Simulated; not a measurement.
# Tl_Zn (0) in a 54-atom cell of ZnS (F-43m), part 2 of 2

How does the lattice of ZnS (F-43m) respond to Tl_Zn at charge 0, and which states lie at the filling edge? The model is a cell of 54 host atoms with 1 Zn taken out and 1 Tl put in.

Plane-wave PAW DFT, r2SCAN; relaxation and single points of a defect supercell.

So far: The structure; Relaxation, r2SCAN.

**3. Single point**

Level of this step: plane-wave PAW DFT, r2SCAN; single point of a neutral defect supercell on the structure relaxed with r2SCAN; PAW set soft_1.

Defect states can disperse in a cell of this size, so the energy is taken again at a 2×2×2 shifted mesh, on the relaxed structure. This run also reports how far each state near the gap is spread, and the spin density at the nuclei.

The sampling is now a 2×2×2 shifted mesh.

q0_M1.point/input.yaml

```yaml
crystal:
  checkpoint: "../q0_M1.relax.run"
  host: checkpoint
basis:
  ecutwfc: 500
  xc_grid: 2
hamiltonian:
  xc: r2scan
  pseudopotentials: { kind: paw, paw: { folder: soft_1 } }
kpoints:
  mp_grid: { grid: [2, 2, 2], shift: [0.5, 0.5, 0.5] }
magnetization:
  spin_polarized: true
  initial_magnetization: 1
  spin_locking: { lock_magnetization: hard }
scf:
  occupations: { method: fermi_dirac, width: 0.01 }
  max_iter: 60
output:
  forces: true
  eigenvalues: true
  charged_corrections:
    epsilon: 6.09
    static_epsilon: 9.21
    defect_position: [0.666667, 0.333333, 0.666667]
  eigenstates: { localisation: true }
  populations: true
  efg: {}
checkpoint:
  read: "../q0_M1.relax.run"
  write: "../q0_M1.point.run"
  compress: false
  write_wavefunctions: false
  write_every: 100000
```

The run is started by

```bash
$ dft run input.yaml --threads 4 --pin off --max-ram 15073MiB --backend cpu --events-out ev --progress --plain --runs-dir out
```

Numbers of over 12 decimals in the logs are rounded to 6 here.

Output:

```text
[...]
crystal.checkpoint: the structure is that of <dir>, a `relax` run, at its step 7: its result, under r2scan at a charge of 0 e; 54 atoms read, 0 with a starting moment; crystal.structure_sha256 for this input is
Tl: output.efg is read without spin–orbit coupling, which moves field gradients at and beside such atoms by some per cent and up to a factor of two; PAW files take it under magnetization.noncollinear and magnetization.spin_orbit
[...]
Crystal: 54 atoms, lattice volume = 1057.178 Å³
Basis set: ecut = 500 eV, 26813 PW (Γ), exchange–correlation on 180×180×180 points (8 copies of the dense FFT grid, shifted against one another)
Bands: 298, of which v1, the nominal top of the filled ones, is band 244 counted from 1 (243 counted from 0)
Symmetry: 1 space group operations
[...]
k-points: 4 of 8 (time reversal used)
[...]
Stability of the state it starts from, as read at its close in the collinear treatment: not read, because the mixer in use, unlike msr1, does not test its closes by its own steps (another_mixer); its run was given moments
Starting moments: Σ|m| = 1 μB on 54 of 54 sites; this step starts from the density that it was given
[...]
SCF iter  11: F=-122435.146256 eV  HF=-122435.146256 eV  |F-HF|=9.90e-9  |Δ(HF+E_count)|=   7.42e-8  Δρ=8.69e-7 (↑8.39e-7 ↓8.69e-7)  dr2=2.00e-8  dr2_τ=3.78e-10  dr2_m=2.11e-10  M=1.000 μB ∫|m|=1.183 μB  ethr=1.02e-11  ⟨swp⟩=4.0  Hψ=7226  notcnv=0
SCF 1 converged in 11 iterations: F = -122435.146256 eV  dr2 = 2.00e-8
[...]
this state was not tested for a lower state beside it, because the mixer in use, unlike msr1, does not test its closes by its own steps (another_mixer; see scf.mixing.algorithm and scf.lower_state_search)
SCF converged after 11 iterations
Magnetization: 1.0000 μB (244.0000 up, 243.0000 down)
Absolute magnetization: 1.1660 μB (∫|ρ↑−ρ↓|, with the PAW one-centre terms)
[...]
Per-site moments (μB) at R_I (Å): [(4.750892673980694e-6, 0.959959), (0.00556363, 0.950005), (1.6262668195713786e-6, 0.959178), [... 51 left out ...]
Free energy (F): -122435.146256 eV
[...]
Internal energy: -122435.146256 eV  (E = F + TS)
E sigma→0 (E₀):  -122435.146256 eV
Fermi energy:    7.774675 (↑ 8.300491, ↓ 6.831841) eV
[...]
--- Forces (eV/Å), atoms counted from 1 ---
  atom   1  Zn     0.02630951     0.02853950     0.02798437
  atom   2  S     -0.02894512    -0.00826571    -0.02765281
  [... 8 atoms left out ...]
  atom  11  Zn     0.01996603     0.02952395     0.02924204
  [... 10 atoms left out ...]
  atom  22  S     -0.00013471    -0.00290279    -0.00416239
  [... 1 atom left out ...]
  atom  24  S      0.01766647     0.01434534    -0.05929253
  atom  25  Zn     0.00697327     0.00491960     0.04161441
  [... 2 atoms left out ...]
  atom  28  S      0.01768066    -0.05907393     0.01300819
  [... 8 atoms left out ...]
  atom  37  Zn     0.00343744     0.00873114     0.04227565
  [... 2 atoms left out ...]
  atom  40  S     -0.05732570     0.01586839     0.01501244
  [... 2 atoms left out ...]
  atom  43  Zn     0.02846019     0.03034406     0.02122265
  [... 3 atoms left out ...]
  atom  47  Tl     0.00181703     0.00256020     0.00314696
  [... 5 atoms left out ...]
  atom  53  Zn     0.02821343     0.02223447     0.03074110
  [... 1 atom left out ...]
  max |Σ_I F_I| component: 1.04e-3 eV/Å
--- PAW observables at the nuclei: V_zz in 10²¹ V/m², potentials from the cell's mean, atoms counted from 1 ---
  [... 20 lines on atoms farther from the defect left out ...]
  atom  11  Zn V_zz =    -1.053194   η = 0.4051   by run symmetry: allowed
            electrostatic potential = -3942.685262 V   contact ρ = 169878.929019 e/Å³   contact ρ_s (e/Å³): all electrons -0.044290, valence -0.042244
  [... 20 lines on atoms farther from the defect left out ...]
  atom  22  S  V_zz =    -1.199265   η = 0.0025   by run symmetry: allowed
[...]
atom  24  S  V_zz =    -1.422282   η = 0.1016   by run symmetry: allowed
[...]
atom  25  Zn V_zz =    -1.081529   η = 0.2694   by run symmetry: allowed
[...]
atom  28  S  V_zz =    -1.425163   η = 0.1022   by run symmetry: allowed
[...]
atom  37  Zn V_zz =    -1.082343   η = 0.2743   by run symmetry: allowed
[...]
atom  40  S  V_zz =    -1.427237   η = 0.0998   by run symmetry: allowed
[...]
atom  43  Zn V_zz =    -1.052816   η = 0.4221   by run symmetry: allowed
[...]
atom  47  Tl V_zz =    -2.695365   η = 0.0154   by run symmetry: allowed
[...]
atom  53  Zn V_zz =    -1.054512   η = 0.4213   by run symmetry: allowed
[...]
--- Band table (eV; the first three rows and the last of 8) ---
[...]
[... further k-points left out ...]
--- Löwdin populations: 54 sites ---
  site symbol       q [e]    m [muB]
     0     Zn     10.6749     0.0000
     1      S      7.1295     0.0048
  [... 8 atoms left out ...]
    10     Zn     10.6658     0.0002
  [... 10 atoms left out ...]
    21      S      6.8951     0.1792
  [... 1 atom left out ...]
    23      S      6.9003     0.1504
    24     Zn     10.6655     0.0001
  [... 2 atoms left out ...]
    27      S      6.9003     0.1503
  [... 8 atoms left out ...]
    36     Zn     10.6655     0.0001
  [... 2 atoms left out ...]
    39      S      6.9003     0.1502
  [... 2 atoms left out ...]
    42     Zn     10.6658     0.0002
  [... 3 atoms left out ...]
    46     Tl     12.9863     0.3248
  [... 5 atoms left out ...]
    52     Zn     10.6658     0.0002
  [... 1 atom left out ...]
  spilling = 0.010283 (of n_electrons = 487.000000)
```

It took 7.7 min on 4 threads of Arm Neoverse V1, shared host; peak memory 8.2 GiB.

Under r2SCAN at a 2×2×2 shifted mesh the largest force component on this structure is 0.06 eV/Å.

States next to the filling edge at the first k-point, on the run's own zero (eigenstates.tsv). The participation number counts the atoms that a state is spread over, of 54; bands count from 0.

```csv
spin,band,energy (eV),occupation,participation,largest share on,share
down,237,5.136,1.00,31.2,S40,0.09
down,238,5.227,1.00,35.4,S22,0.08
down,239,5.322,1.00,37.6,S28,0.06
down,240,5.322,1.00,37.6,S40,0.07
down,241,5.736,1.00,36.8,S24,0.06
down,242,5.736,1.00,36.8,S40,0.06
down,243,7.920,0.00,6.7,Tl47,0.28
down,244,8.994,0.00,50.4,Zn3,0.03
down,245,9.653,0.00,44.7,Zn3,0.03
down,246,9.819,0.00,37.6,Zn21,0.07
down,247,9.922,0.00,50.6,Zn29,0.03
up,238,5.177,1.00,45.4,S4,0.03
up,239,5.286,1.00,40.9,S32,0.05
up,240,5.287,1.00,40.9,S40,0.04
up,241,5.699,1.00,40.5,S32,0.04
up,242,5.699,1.00,40.5,S40,0.04
up,243,7.408,1.00,6.4,Tl47,0.28
up,244,8.972,0.00,50.5,Zn3,0.03
up,245,9.641,0.00,44.7,Zn29,0.03
up,246,9.807,0.00,37.7,Zn21,0.07
up,247,9.908,0.00,45.9,Tl47,0.05
up,248,9.910,0.00,50.4,Zn29,0.03
```

Under r2SCAN at the first k-point of a 2×2×2 shifted mesh, the highest filled state is spin up, spread over 6 of 54 atoms, and the lowest empty one, 0.51 eV above it, is spin down, spread over 7 of 54 atoms.

Löwdin populations of the atoms near the centre, and their excess over far atoms of the same element, which can also hold differences between inequivalent host sites (the log counts sites from 0):

```csv
atom,distance from the centre (Å),electrons,excess
Tl47,0.07,12.986,-
S24,2.61,6.900,-0.231
S28,2.62,6.900,-0.231
S40,2.62,6.900,-0.231
S22,2.70,6.895,-0.236
Zn43,3.85,10.666,-0.009
Zn53,3.85,10.666,-0.009
Zn11,3.85,10.666,-0.009
```

The largest moments in the atoms' spheres: Tl47 0.18, S22 0.13, S24 0.11, S28 0.11, S40 0.11, S20 0.01 μB.

Contact couplings A = (2/3) μ0 ge μB gN μN ρs / (2S h), for each element's most abundant magnetic isotope:

```csv
atom,isotope,distance from the centre (Å),contact spin density (e/Å³),A (MHz)
Tl47,205Tl,0.07,203,79063.4
S22,33S,2.70,1.44,73.5
S24,33S,2.61,1.40,71.2
S28,33S,2.62,1.40,71.1
S40,33S,2.62,1.40,71.1
S20,33S,5.86,0.128,6.5
S34,33S,5.87,0.128,6.5
S4,33S,5.87,0.128,6.5
S32,33S,5.87,0.117,6.0
S2,33S,5.87,0.117,5.9
```

From the caveats of place-levels on the r2SCAN run of this state at a 2×2×2 shifted mesh, each cut to its opening words:

- charge 0 (1 μB): its alignment with the host at atomic sites is doubtful: the mean over the far sites moves by +0.1083 eV from their farther parts to their nearer, more than [...]
- charge 0 (1 μB): flagged: stability check not made

**4. What came out**

```json
{
  "charge": "0",
  "total moment": "1.00 μB, locked in the input",
  "energy gained in the first finished relaxation of this state as set up": "2.52 eV, from the randomly displaced start",
  "largest displacement from the ideal sites": "0.36 Å",
  "neighbours of Tl47": "S 2.63, S 2.64, S 2.64, S 2.64, Zn 3.83, Zn 3.83, Zn 3.83, Zn 3.86, Zn 3.86, Zn 3.86, Zn 3.87, Zn 3.87, Zn 3.87 Å",
  "move of Tl47 off its site": "0.06 Å",
  "highest filled state at the first k-point": "spin up, spread over 6 of 54 atoms",
  "lowest empty state at the first k-point": "0.51 eV above it, spin down, spread over 7 of 54 atoms",
  "largest moment in an atom's sphere": "0.18 μB on Tl47",
  "largest contact hyperfine coupling": "79063 MHz (205Tl, Tl47)"
}
```

At charge 0 the cell relaxes by 2.52 eV from its start (a figure that depends in part on that start) in its first finished relaxation; after the last one (r2SCAN) atoms stand up to 0.36 Å from the ideal sites; at the first k-point the highest filled state is spread over 6 of 54 atoms and the lowest empty one lies 0.51 eV above it. place-levels (r2SCAN) holds charge 0 at 1 μB, and puts (+1/0) at 1.78 eV and (0/−1) at 2.28 eV above the valence top, with a gap of 2.70 eV. The energy fell by 2.524 eV from the randomly displaced start; against the sites as typed, S22 ends farthest off, by 0.36 Å, once the mean shift is taken out. What this leaves open: r2SCAN makes the gap too small and tends to spread out bound carriers; spin–orbit coupling, which can matter with heavy atoms, is left out.

[Logs are printed without paths, hosts, clocks, repeated set-up lines and the standing remarks that a program may print on its own settings, such as how far it seeks lower states.]

[Hosts, paths, dates, database ids (printed as entryN), source tags and the programs' standing remarks are cut or masked in the printed files.]

[A defect's name tells the site on which it was built; relaxed atoms can leave that site.]

[For some hosts the program warned that the k-mesh of the response run may be too coarse for force constants and the static dielectric constant; such warnings are not shown here.]
